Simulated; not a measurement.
## How many bands does the GW gap of GeAs (P-1) need?

Aim: see how the G0W0 gap of GeAs (P-1) on LDA moves with empty bands and screening cutoff, and what each rung costs.

Program: an electronic-structure code. Level of theory: G0W0 on LDA, plane waves, PAW. Results are calculated unless marked as measured.

This is a report of a sequence of runs, with most program output left out.

## Step 1: Set-up

The cell holds 12 atoms: 6 Ge and 6 As. Cell: a = 3.810 Å, b = 7.669 Å, c = 9.322 Å, α = 81.7°, β = 90.0°, γ = 75.6°.

The structure was relaxed with LDA. The runs that relaxed it are not among those shown. The default PAW set here is soft_2. Its files were made with PBE.

## Step 2: 144 empty bands, screening to 39 eV

Now the one-shot GW correction: screening in the RPA, then the self-energy of the levels asked for.

Input file input.yaml:

```yaml
crystal:
  lattice:
    - [3.809960537, 0.001389526, -0.0012181437]
    - [1.9021475307, 7.4185883367, -0.3943153868]
    - [0.0023216536, 1.8711395419, 9.1323759766]
  atoms:
    - { symbol: Ge, position: [0.2510184794, 0.4978583377, 0.2149353356] }
    - { symbol: Ge, position: [0.7489815206, 0.5021416623, 0.7850646644] }
    - { symbol: Ge, position: [0.3758913918, 0.2482705518, 0.0734264158] }
    - { symbol: Ge, position: [0.6241086082, 0.7517294482, 0.9265735842] }
    - { symbol: Ge, position: [0.9307196347, 0.1385984007, 0.4108530784] }
    - { symbol: Ge, position: [0.0692803653, 0.8614015993, 0.5891469216] }
    - { symbol: As, position: [0.6460427981, 0.7077281778, 0.191331586] }
    - { symbol: As, position: [0.3539572019, 0.2922718222, 0.808668414] }
    - { symbol: As, position: [0.972992444, 0.0541104297, 0.1624129269] }
    - { symbol: As, position: [0.027007556, 0.9458895703, 0.8375870731] }
    - { symbol: As, position: [0.3346671312, 0.3307145391, 0.460748272] }
    - { symbol: As, position: [0.6653328688, 0.6692854609, 0.539251728] }
kpoints:
  mp_grid: { grid: [4, 4, 2] }
hamiltonian:
  xc: lda
scf:
  occupations: { method: fixed }
gw:
  n_empty_bands: 144
  ecut_chi: 39
  qp_bands: [v4, c4]
  qp_kpoints: band_edges
  screening: { model: contour_deformation }
```

Run with:

```console
$ dft run input.yaml --threads 3 --pin off --max-ram 92160MiB --backend cuda --events-out ev --progress --plain --runs-dir out --devices 1 --max-vram 13GiB
```

Wall time 37 s (1 × NVIDIA H100 80GB HBM3 (shared by 6 runs) with 3 threads of AMD EPYC 7R13 (Zen 3), shared host); peak memory 1.6 GiB.

This step gave:

| Property | Result |
| --- | --- |
| bands summed | 231 |
| RPA ε∞ on this mesh (eigenvalues) | 25.13, 25.97, 235.6 |
| plane waves in the screening matrix | 139 |
| q-points in the mesh | 32 |
| G0W0 gap on the mesh | 0.3949 eV |
| k of the valence top | 0, -0.5, -0.5 |
| k of the conduction bottom | 0, -0.5, -0.5 |
| starting gap on the mesh | 0.1653 eV |
| Z at the valence top | 0.7353 |
| Z at the conduction bottom | 0.7407 |
| least direct G0W0 gap on the computed points | 0.3949 eV |

The gap on the mesh goes from 0.17 eV to 0.39 eV, a correction of +0.23 eV. Between the two edge states, bare exchange in place of the xc potential would open the gap by 3.27 eV, and correlation takes back 3.04 eV.

## Step 3: 408 empty bands, screening to 78 eV

Bands and screening cutoff are moved together, since each hides the error of the other.

input.yaml: that of step 2 with these lines changed.

```diff
@@ -25,4 +25,4 @@
 gw:
-  n_empty_bands: 144
-  ecut_chi: 39
+  n_empty_bands: 408
+  ecut_chi: 78
   qp_bands: [v4, c4]
```

Elapsed: 72 s, on 1 × NVIDIA H100 80GB HBM3 (shared by 6 runs) with 3 threads; peak memory 2.7 GiB.

Numbers from this step:

- bands summed: 495
- RPA ε∞ on this mesh (eigenvalues): 24.25, 24.71, 231.1
- plane waves in the screening matrix: 419
- q-points in the mesh: 32
- G0W0 gap on the mesh: 0.4798 eV
- k of the valence top: 0, -0.5, -0.5
- k of the conduction bottom: 0, -0.5, -0.5
- starting gap on the mesh: 0.1653 eV
- Z at the valence top: 0.7279
- Z at the conduction bottom: 0.7345
- least direct G0W0 gap on the computed points: 0.4798 eV

Against the run with 4×4×2 mesh, 144 empty bands, screening to 39 eV, the gap moves by +0.08 eV.

## Step 4: 878 empty bands, screening to 130 eV

input.yaml: that of step 3 with these lines changed.

```diff
@@ -25,4 +25,4 @@
 gw:
-  n_empty_bands: 408
-  ecut_chi: 78
+  n_empty_bands: 878
+  ecut_chi: 130.0
   qp_bands: [v4, c4]
```

It took 3.7 min on 1 × NVIDIA H100 80GB HBM3 (shared by 6 runs) with 3 threads; peak memory 5.7 GiB.

Numbers from this step:

* bands summed: 965
* RPA ε∞ on this mesh (eigenvalues): 24.26, 24.71, 231.3
* plane waves in the screening matrix: 889
* G0W0 gap on the mesh: 0.5025 eV
* k of the valence top: 0, -0.5, -0.5
* k of the conduction bottom: 0, -0.5, -0.5
* starting gap on the mesh: 0.1653 eV
* least direct G0W0 gap on the computed points: 0.5025 eV

Against the run with 4×4×2 mesh, 408 empty bands, screening to 78 eV, the gap moves by +0.02 eV.

## Step 5: Changing the frequency model: 4×4×2 mesh, 408 empty bands, screening to 78 eV, plasmon pole

A plasmon pole stands in for the full frequency dependence of the screening; this run shows what that costs in accuracy. Bands and cutoff differ from the step before, so it is read against an earlier run that matches them.

input.yaml: that of step 4 with these lines changed.

```diff
@@ -25,6 +25,6 @@
 gw:
-  n_empty_bands: 878
-  ecut_chi: 130.0
+  n_empty_bands: 408
+  ecut_chi: 78
   qp_bands: [v4, c4]
   qp_kpoints: band_edges
-  screening: { model: contour_deformation }
+  screening: { model: godby_needs }
```

Elapsed: 2.1 min, on 1 × NVIDIA H100 80GB HBM3 (shared by 6 runs) with 3 threads; peak memory 3.1 GiB; 4.3 min of CPU time.

This step gave:

```
bands summed                                 : 495
plasmon-pole fit frequency                   : 30.32 eV
RPA ε∞ on this mesh (eigenvalues)            : 24.25, 24.71, 231.1
plane waves in the screening matrix          : 419
G0W0 gap on the mesh                         : 0.4409 eV
k of the valence top                         : 0, -0.5, -0.5
k of the conduction bottom                   : 0, -0.5, -0.5
starting gap on the mesh                     : 0.1653 eV
least direct G0W0 gap on the computed points : 0.4409 eV
```

Against the run with 4×4×2 mesh, 408 empty bands, screening to 78 eV, the gap moves by −0.04 eV.

## Step 6: Changing the files: 4×4×2 mesh, 408 empty bands, screening to 78 eV, hard PAW files

Other atomic data (hard PAW) test the pseudisation: the cutoff goes from 420 to 820 eV, with the same valence electrons.

input.yaml: that of step 5 with these lines changed.

```diff
@@ -22,2 +22,3 @@
   xc: lda
+  pseudopotentials: { kind: paw, source: dft }
 scf:
@@ -29,2 +30,2 @@
   qp_kpoints: band_edges
-  screening: { model: godby_needs }
+  screening: { model: contour_deformation }
```

Wall time 2.7 min (1 × NVIDIA H100 80GB HBM3 (shared by 6 runs) with 3 threads); peak memory 4.2 GiB; 4 min of CPU time.

Numbers from this step:

| Property | Result |
| --- | --- |
| bands summed | 495 |
| RPA ε∞ on this mesh (eigenvalues) | 24.22, 24.68, 224.8 |
| plane waves in the screening matrix | 419 |
| G0W0 gap on the mesh | 0.4822 eV |
| k of the valence top | 0, -0.5, -0.5 |
| k of the conduction bottom | 0, -0.5, -0.5 |
| starting gap on the mesh | 0.1674 eV |
| least direct G0W0 gap on the computed points | 0.4822 eV |

Against the run with 4×4×2 mesh, 408 empty bands, screening to 78 eV, the gap moves by +0.002 eV.

## Step 7: Convergence and cost

Times are wall times on 1 × NVIDIA H100 80GB HBM3 (shared by 6 runs) with 3 threads of AMD EPYC 7R13 (Zen 3), shared host, good to a factor of about two.

| mesh | files | frequency | bands summed | cutoff (eV) | start (eV) | G0W0 (eV) | time | host memory (GiB) |
| --- | --- | --- | --- | --- | --- | --- | --- | --- |
| 4×4×2 | default PAW | contour deformation | 231 | 39 | 0.165 | 0.395 | 37 s | 1.6 |
| 4×4×2 | default PAW | contour deformation | 495 | 78 | 0.165 | 0.480 | 72 s | 2.7 |
| 4×4×2 | default PAW | contour deformation | 965 | 130 | 0.165 | 0.502 | 3.7 min | 5.7 |
| 4×4×2 | default PAW | plasmon pole | 495 | 78 | 0.165 | 0.441 | 2.1 min | 3.1 |
| 4×4×2 | hard PAW | contour deformation | 495 | 78 | 0.167 | 0.482 | 2.7 min | 4.2 |

How the two edges are built up, in eV (the quasiparticle level is the starting level plus Σx plus Σc less Vxc):

| run | edge | start | Σx | Σc | Vxc | Z | QP |
| --- | --- | --- | --- | --- | --- | --- | --- |
| 231 bands | valence top | 9.36 | -14.51 | 0.34 | -14.88 | 0.74 | 10.07 |
| 231 bands | conduction bottom | 9.52 | -10.92 | -2.69 | -14.55 | 0.74 | 10.47 |
| 495 bands | valence top | 9.36 | -14.51 | -0.11 | -14.88 | 0.73 | 9.62 |
| 495 bands | conduction bottom | 9.52 | -10.92 | -3.06 | -14.55 | 0.73 | 10.10 |
| 965 bands | valence top | 9.36 | -14.51 | -0.35 | -14.88 | 0.73 | 9.38 |
| 965 bands | conduction bottom | 9.52 | -10.92 | -3.27 | -14.55 | 0.73 | 9.89 |

## Step 8: Outcome

| Quantity | Value |
| --- | --- |
| 231 bands, 39 eV | 0.395 eV |
| 495 bands, 78 eV | 0.480 eV |
| 965 bands, 130 eV | 0.502 eV |
| estimated limit in bands and cutoff | 0.53 eV |
| mesh and start | 4×4×2, LDA |

What this shows: A line in one over the bands through the two highest rungs gives 0.53 eV, +0.02 eV from the top rung; the pair below gives 0.55 eV, so the series converges faster than that law. The rungs stand 0.13 eV (231 bands), 0.05 eV (495 bands) and 0.02 eV (965 bands) from it. From 231 to 965 bands the gap moves by +0.11 eV while the time grows 6.0-fold. Σc changes by −0.69 eV at the valence top and −0.58 eV at the conduction bottom, so the levels themselves move more than the gap between them. The plasmon-pole model gives −0.04 eV against contour deformation, 12 % of the correction, and saved no time in this program. Hard PAW files move the gap by +0.002 eV at equal bands and cutoff, +0.002 eV of it in the start. The cheapest rung within 0.1 eV of this estimate is that with 495 bands (72 s). The 4×4×2 mesh is coarse for this cell (its supercell is 15 Å along the shortest edge). The RPA ε∞ on it, from the LDA start, is 24.26, 24.71 and 231.31; such meshes misread the long-range screening, most where the gap is narrow. On this mesh the RPA ε∞ passes 90, more than nearly any semiconductor shows; a coarse mesh does this where one point with a narrow direct gap carries much weight. The screening is then too strong, and the G0W0 gap should not be taken as the material's. The many-body steps are scalar-relativistic: spin-orbit coupling is not in them.

[Paths, hosts, dates, memory and timing lines, banners, echoed tables and standing remarks are left out of the program output.]

[Logs are printed without paths, hosts, clocks, repeated set-up lines and the standing remarks that a program may print on its own settings, such as how far it seeks lower states.]

[Runs of the session that timed out or met a known fault of the program may be left out.]

[Cells called generated may have been cut or substituted from an entry of the Crystallography Open Database or the Materials Project.]

[Hosts, paths, dates, database ids (printed as entryN), source tags and the programs' standing remarks are cut or masked in the printed files.]
